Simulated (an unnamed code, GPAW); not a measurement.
## Optical spectrum of BeH2S2 (model structure), level by level

Settings are changed, step by step, from a base run on BeH2S2 (model structure). The structure is a model built here, which may or may not match a known phase. It was built so: All Mg replaced by Be and O replaced by S in the C2/m structure of MgH2O2. The cell is first relaxed with the unnamed code.

Main program and level: GPAW 26.7.0; DFT, RPBE, plane-wave PAW (GPAW data sets), scalar-relativistic, RPA, optical limit.

Report form: the programs' logs are mostly left out.

## Step 1: Starting point

Symmetry: C2/m, No. 12, monoclinic system. Conventional cell: a = 5.936 Å, b = 3.427 Å, c = 5.203 Å, α = 90.00°, β = 90.00°, γ = 90.00°. Nearest to S lie 1 H at 1.04 Å and 3 Be at 2.28 Å. Nearest to Be lie 6 S at 2.28 Å. H has 1 S at 1.04 Å nearest. All Mg replaced by Be and O replaced by S in the C2/m structure of MgH2O2. Farther neighbours and most contacts between anions are not listed.

## Step 2: Relaxation

Spectra hang on bond lengths, so the cell is first brought to its minimum.

This step: DFT, RPBE, plane-wave PAW, default files, scalar-relativistic, relaxation (unnamed code).

input.yaml reads:

```yaml
crystal:
  lattice:
    - [2.96794816, -1.71354567, 0.0]
    - [2.96794816, 1.71354567, 0.0]
    - [0.0, 0.0, 5.20269045]
  atoms:
    - { symbol: S, position: [0.6667, 0.6667, 0.2187] }
    - { symbol: S, position: [0.3333, 0.3333, 0.7813] }
    - { symbol: Be, position: [0.0, 0.0, 0.0] }
    - { symbol: H, position: [0.6384, 0.6384, 0.4161] }
    - { symbol: H, position: [0.3616, 0.3616, 0.5839] }
kpoints:
  mp_grid: { grid: [8, 8, 5] }
scf:
  occupations: { method: fermi_dirac, width: 0.05 }
hamiltonian:
  xc: rpbe
output:
  forces: true
  stress: true
relax:
  f_tol: 0.02
  max_steps: 50
  cell: {}
```

Command:

```sh
$ dft run input.yaml --threads 1 --pin off --max-ram 4096MiB --backend cpu --events-out ev --progress --plain --runs-dir out
```

Elapsed: 1.7 min, on 1 thread of Arm Neoverse V2, shared host; peak memory 0.39 GiB.

Step by step (22 of 25):

```csv
step,energy less that of the first step (eV),largest force component (eV/Å),pressure (GPa),volume (Å³)
1,0.0000,18.1283,47.21,52.92
2,-3.7840,5.5680,17.69,58.63
3,-4.5822,1.5246,5.72,62.13
4,-4.6658,0.6056,0.28,66.50
6,-4.7673,0.1660,0.53,71.84
7,-4.7693,0.1277,0.29,72.71
8,-4.7708,0.0207,0.00,73.15
9,-4.7709,0.0160,-0.02,73.27
10,-4.7709,0.0044,0.01,73.24
11*,-4.8105,0.0572,0.33,73.24
12,-4.8194,0.0372,0.20,75.24
14,-4.8246,0.0446,-0.01,77.28
15,-4.8279,0.0886,0.25,80.12
16,-4.8284,0.0335,0.04,81.56
17,-4.8281,0.0605,0.03,82.16
18,-4.8285,0.0040,0.03,81.78
19,-4.8283,0.0141,-0.01,82.25
20*,-4.8339,0.0102,0.02,82.25
22,-4.8339,0.0109,0.02,84.51
23,-4.8339,0.0004,0.00,84.61
24,-4.8337,0.0008,0.00,84.99
25*,-4.8347,0.0009,0.00,84.99
```

Relaxation steps marked * repeat the geometry before them on a plane-wave basis chosen anew for their cell, so energy and pressure can jump there. Other such steps can lie between the rows shown. Relaxation step 17 was tried and not accepted.

The run keeps the 4 symmetry operations that it works with, so distortions that break them were not tested.

```csv
cell as run,before,after,change
a (Å),3.427,3.588,+4.7 %
b (Å),3.427,3.588,+4.7 %
c (Å),5.203,7.623,+46.5 %
α (°),90.00,89.43,-0.6 %
β (°),90.00,89.43,-0.6 %
volume (Å³/atom),10.58,17.00,+60.6 %
```

The atoms that moved most (Å, as changes of fractional coordinates times the final cell):

| atom | dx | dy | dz | length |
| --- | --- | --- | --- | --- |
| H5 | -0.145 | 0.000 | 0.689 | 0.705 |
| H4 | 0.145 | 0.000 | -0.689 | 0.705 |
| S2 | 0.015 | 0.000 | 0.542 | 0.542 |
| S1 | -0.015 | 0.000 | -0.542 | 0.542 |

Final coordinates:

```xyz
5
Lattice="3.1072 -1.7943 0.0208 3.1072 1.7943 0.0208 0.0365 0.0000 7.6226" Properties=species:S:1:pos:R:3 pbc="T T T"
S     4.1359    0.0000    1.1529
S     2.1150    0.0000    6.5113
Be    0.0000    0.0000    0.0000
H     4.1276    0.0000    2.5089
H     2.1233    0.0000    5.1553
```

The relaxation ends with a largest force component of 9.3e-4 eV/Å and a pressure of 0.00 GPa.

## Step 3: Ground state

The self-consistent density comes first; it also tells whether there is a gap, which decides the occupations and the need for a Drude term.

This step: DFT, RPBE, plane-wave PAW (GPAW data sets), scalar-relativistic, ground state (GPAW 26.7.0).

gs.py reads:

```python
from ase import Atoms
from ase.dft.bandgap import bandgap
from gpaw import GPAW, PW, FermiDirac

atoms = Atoms(['S', 'S', 'Be', 'H', 'H'],
              cell=[[3.10721420, -1.79432976, 0.02081517],
                    [3.10721420, 1.79432976, 0.02081517],
                    [0.03648813, 0.00000000, 7.62257862]],
              scaled_positions=[[0.66466727, 0.66466727, 0.14761598],
                                [0.33533273, 0.33533273, 0.85238402],
                                [0.00000000, 0.00000000, 1.00000000],
                                [0.66228474, 0.66228474, 0.32552097],
                                [0.33771526, 0.33771526, 0.67447903]],
              pbc=[True, True, True])
atoms.calc = GPAW(mode=PW(450), xc='RPBE', kpts={'size': (7, 7, 3), 'gamma': True},
                  occupations=FermiDirac(0.05), maxiter=150, txt='gs.txt')
print('energy (eV)', atoms.get_potential_energy())
print('Fermi level (eV)', atoms.calc.get_fermi_level())
print('valence electrons', atoms.calc.get_number_of_electrons())
print('gap (eV)', bandgap(atoms.calc, output=None)[0])
print('direct gap (eV)', bandgap(atoms.calc, direct=True, output=None)[0])
atoms.calc.write('gs.gpw')
```

Command:

```sh
$ OMP_NUM_THREADS=1 python gs.py
```

Numbers from this step:

- energy: -18.88 eV
- Fermi energy: 2.580 eV
- gap on the k-mesh: 2.503 eV
- direct gap on the mesh: 2.838 eV
- electrons: 16

There is a gap, 2.50 eV on this mesh (points off the mesh can give less), so no carriers' term is needed.

## Step 4: Bands for the response

The response needs many more empty bands than the density does.

This step: DFT, RPBE, plane-wave PAW (GPAW data sets), scalar-relativistic, bands at fixed density (GPAW 26.7.0).

nscf.py reads:

```python
from ase.dft.bandgap import bandgap
from gpaw import GPAW, FermiDirac

calc = GPAW('gs.gpw').fixed_density(kpts={'size': (8, 8, 4), 'gamma': True}, nbands=43, convergence={'bands': 37},
                                    occupations=FermiDirac(0.001), txt='nscf.txt')
print('gap (eV)', bandgap(calc, output=None)[0])
print('direct gap (eV)', bandgap(calc, direct=True, output=None)[0])
print('top band over the Fermi level (eV)', min(calc.get_eigenvalues(kpt=k)[36] for k in range(len(calc.get_ibz_k_points()))) - calc.get_fermi_level())
calc.write('full.gpw', mode='all')
```

Command:

```sh
$ OMP_NUM_THREADS=1 python nscf.py
```

This step gave:

| Item | Value |
| --- | --- |
| gap on the k-mesh | 2.483 eV |
| direct gap on the mesh | 2.804 eV |

## Step 5: Dielectric function, RPA

Local fields let the induced charge screen the field inside the cell, which as a rule lowers ε, most along directions where the density is uneven.

This step: DFT, RPBE, plane-wave PAW (GPAW data sets), scalar-relativistic, RPA, optical limit (GPAW 26.7.0).

df.py reads:

```python
from gpaw.response.df import DielectricFunction

df = DielectricFunction('full.gpw', frequencies={'type': 'nonlinear', 'domega0': 0.03, 'omega2': 8},
                        ecut=50,
                        eta=0.2,
                        nbands=37,
                        txt='df.txt')
for direction in ['x', 'y', 'z']:
    df.get_dielectric_function(xc='RPA', direction=direction, filename=f'df_{direction}.csv')
```

Command:

```sh
$ OMP_NUM_THREADS=1 python df.py
```

Read-outs, printed or worked out from the files:

* electronic dielectric constant ε∞, mean over x, y and z (by symmetry where fewer were run): 3.363
* centre of weight of the strongest loss peak in the window: 16.93 eV

The Im ε has structure finer than the step of the table below, so its rows give means over 0.5 eV, whole bins alone (the curve runs from 0 to 20.7 eV). Peaks (eV: height): E ∥ x or y 4.47: 3.17, 6.44: 7.92, 7.67: 5.47; E ∥ z 7.67: 1.63, 8.77: 2.32, 13.25: 3.03.

Sum at mesh points, not converged in k; values under the direct gap are tails of Lorentzian lines. Table of Im ε by photon energy; means over each step:

```
photon energy (eV)  E ∥ x or y    E ∥ z
               0.5      0.0156  0.00392
               1.0      0.0337  0.00815
               1.5      0.0587   0.0131
               2.0       0.104   0.0194
               2.5       0.261   0.0289
               3.0       0.737   0.0481
               3.5        1.11    0.126
               4.0        1.39    0.286
               4.5        2.65    0.397
               5.0        1.57    0.450
               5.5        2.47    0.606
               6.0        4.33    0.721
               6.5        6.95     1.01
               7.0        4.52     1.31
               7.5        4.95     1.59
               8.0        4.17     1.40
               8.5        2.65     1.81
               9.0        2.29     2.26
               9.5        1.99     2.08
              10.0        1.94     1.90
              10.5        1.86     2.38
              11.0        1.75     2.55
              11.5        1.61     2.60
              12.0        1.39     2.63
              12.5        1.19     2.77
              13.0        1.15     2.85
              13.5        1.18     2.98
              14.0        1.14     2.55
              14.5        1.15     2.08
              15.0        1.04     1.76
              15.5       0.666     1.53
              16.0       0.581     1.16
              16.5       0.545     1.18
              17.0       0.489    0.872
              17.5       0.420    0.680
              18.0       0.397    0.648
              18.5       0.408    0.597
              19.0       0.376    0.545
              19.5       0.367    0.513
              20.0       0.351    0.455
```

## Step 6: Broadening, 0.5 eV

The broadening is typed; it stands in for lifetimes and for the finite mesh, and it sets peak heights.

df.py reads:

```python
from gpaw.response.df import DielectricFunction

df = DielectricFunction('full.gpw', frequencies={'type': 'nonlinear', 'domega0': 0.03, 'omega2': 8},
                        ecut=50,
                        eta=0.5,
                        nbands=37,
                        txt='df.txt')
for direction in ['x']:
    df.get_dielectric_function(xc='RPA', direction=direction, filename=f'df_{direction}.csv')
```

Command:

```sh
$ OMP_NUM_THREADS=1 python df.py
```

Read-outs, printed or worked out from the files:

* electronic dielectric constant ε∞ along x: 3.754

The Im ε has structure finer than the step of the table below, so its rows give means over 1 eV, whole bins alone (the curve runs from 0 to 20.7 eV). Peaks (eV: height): base run 4.5: 3.17, 6.4: 7.92, 7.7: 5.47; broadening, 0.5 eV 6.5: 5.20.

The runs together. The Im ε by photon energy; means over each step:

| photon energy (eV) | base run | broadening, 0.5 eV |
| --- | --- | --- |
| 1 | 0.0345 | 0.0838 |
| 2 | 0.114 | 0.250 |
| 3 | 0.724 | 0.781 |
| 4 | 1.68 | 1.59 |
| 5 | 1.92 | 2.17 |
| 6 | 4.72 | 4.02 |
| 7 | 5.05 | 4.58 |
| 8 | 4.13 | 3.68 |
| 9 | 2.25 | 2.38 |
| 10 | 1.91 | 1.95 |
| 11 | 1.76 | 1.72 |
| 12 | 1.40 | 1.41 |
| 13 | 1.17 | 1.19 |
| 14 | 1.15 | 1.12 |
| 15 | 0.989 | 0.944 |
| 16 | 0.581 | 0.643 |
| 17 | 0.488 | 0.518 |
| 18 | 0.402 | 0.436 |
| 19 | 0.382 | 0.401 |
| 20 | 0.353 | 0.381 |

ε∞ along x goes from 3.77 to 3.75.

## Step 7: Bootstrap kernel with scissors of 1 eV

A long-range kernel whose strength is iterated with ε.

This step: DFT, RPBE, plane-wave PAW (GPAW data sets), scalar-relativistic, linear-response TDDFT with the bootstrap kernel, optical limit (GPAW 26.7.0).

df.py reads:

```python
from gpaw.response.df import DielectricFunction

df = DielectricFunction('full.gpw', frequencies={'type': 'nonlinear', 'domega0': 0.03, 'omega2': 8},
                        ecut=50,
                        eta=0.2,
                        nbands=37,
                        eshift=1,
                        txt='df.txt')
for direction in ['x']:
    df.get_dielectric_function(xc='Bootstrap', direction=direction, filename=f'df_{direction}.csv')
```

Command:

```sh
$ OMP_NUM_THREADS=1 python df.py
```

Numbers from this step:

| Item | Value |
| --- | --- |
| electronic dielectric constant ε∞ along x | 4.101 |
| centre of weight of the strongest loss peak in the window | 17.69 eV |

The Im ε has structure finer than the step of the table below, so its rows give means over 1 eV, whole bins alone (the curve runs from 0 to 20.7 eV). Peaks (eV: height): base run 4.5: 3.17, 6.4: 7.92, 7.7: 5.47; bootstrap kernel with scissors of 1 eV 5.4: 6.05, 7.2: 10.0.

The runs together. The Im ε by photon energy; means over each step:

```
photon energy (eV)  base run  bootstrap kernel with scissors of 1 eV
                 1    0.0345                                  0.0313
                 2     0.114                                  0.0795
                 3     0.724                                   0.229
                 4      1.68                                    1.52
                 5      1.92                                    3.62
                 6      4.72                                    3.71
                 7      5.05                                    8.28
                 8      4.13                                    4.35
                 9      2.25                                    3.03
                10      1.91                                    1.82
                11      1.76                                    1.65
                12      1.40                                    1.51
                13      1.17                                    1.20
                14      1.15                                    1.04
                15     0.989                                    1.01
                16     0.581                                   0.830
                17     0.488                                   0.505
                18     0.402                                   0.434
                19     0.382                                   0.370
                20     0.353                                   0.356
```

ε∞ along x goes from 3.77 to 4.10 and the centre of weight of the strongest loss peak goes from 16.9 to 17.7 eV. Kernel and scissors change together here, so their effects are mixed.

## Step 8: Local-field cutoff, 130 eV

Local fields come from the short-wavelength part of the response; the cutoff sets how many plane waves describe it.

This step: DFT, RPBE, plane-wave PAW (GPAW data sets), scalar-relativistic, RPA, optical limit (GPAW 26.7.0).

df.py reads:

```python
from gpaw.response.df import DielectricFunction

df = DielectricFunction('full.gpw', frequencies={'type': 'nonlinear', 'domega0': 0.03, 'omega2': 8},
                        ecut=130,
                        eta=0.2,
                        nbands=37,
                        txt='df.txt')
for direction in ['z']:
    df.get_dielectric_function(xc='RPA', direction=direction, filename=f'df_{direction}.csv')
```

Command:

```sh
$ OMP_NUM_THREADS=1 python df.py
```

Read-outs, printed or worked out from the files:

```
electronic dielectric constant ε∞ along z : 2.506
```

The runs together. Im ε against photon energy; read off at these points:

```csv
photon energy (eV),base run,"local-field cutoff, 130 eV"
0.0,0,0
1.0,0.00812,0.00780
2.0,0.0193,0.0186
3.0,0.0465,0.0451
4.0,0.288,0.283
5.0,0.435,0.425
6.0,0.711,0.678
7.0,1.27,1.17
7.7,1.63,1.53
8.0,1.38,1.30
8.8,2.32,2.18
9.0,2.25,2.13
10.0,1.88,1.77
11.0,2.56,2.44
12.0,2.60,2.45
13.0,2.84,2.67
13.3,3.02,2.96
13.7,2.97,2.99
14.0,2.49,2.51
15.0,1.75,1.83
16.0,1.13,1.19
17.0,0.872,0.943
18.0,0.653,0.685
19.0,0.536,0.581
20.0,0.454,0.479
```

ε∞ along z goes from 2.55 to 2.51.

## Step 9: Runs side by side

Missteps, static runs and runs along another axis are left out of this table.

The series side by side:

```
no.                                     run  electronic dielectric constant ε∞ along x
  1                dielectric function, RPA                                      3.769
  2                      broadening, 0.5 eV                                      3.754
  3  bootstrap kernel with scissors of 1 eV                                      4.101
```

## Step 10: What came out

```json
{"electronic dielectric constant ε∞, mean over x, y and z (by symmetry where fewer were run) (RPA)": "3.36", "centre of weight of the strongest loss peak in the window, first axis": "16.9 eV"}
```

ε∞ moves most in “bootstrap kernel with scissors of 1 eV, E ∥ x” (+9 %) and “local-field cutoff, 130 eV, E ∥ z” (-2 %). It changes by under 1 % in “broadening, 0.5 eV, E ∥ x”. On the mesh the gap is 2.48 eV and the least direct gap 2.80 eV, so on this mesh the band edges lie at different points. Across the runs of step 9 the electronic dielectric constant ε∞ along x runs from 3.75 (broadening, 0.5 eV) to 4.10 (bootstrap kernel with scissors of 1 eV). In the base spectrum excitons and phonon-assisted transitions are missing; RPBE gaps are as a rule too small, which pulls the onset down and ε∞ up. Long-range and bootstrap kernels model the attraction of electron and hole only roughly. The curves end at 21 eV, about where the summed bands run out. The cell grew by 61 % in the relaxation, which can come from the guessed start or, where layers or molecules are weakly bound, from the missing dispersion term; a larger cell lowers ε. In the base run the sum runs over mesh points 0.25 Å⁻¹ apart with no interpolation, so peaks are partly noise of the mesh and static values carry its error.

[Machine, clock and banner lines and Python warnings are left out of the logs.]

[Logs are printed without paths, hosts, clocks, repeated set-up lines and the standing remarks that a program may print on its own settings, such as how far it seeks lower states.]

[Hosts, paths, dates, database ids (printed as entryN), source tags and the programs' standing remarks are cut or masked in the printed files.]
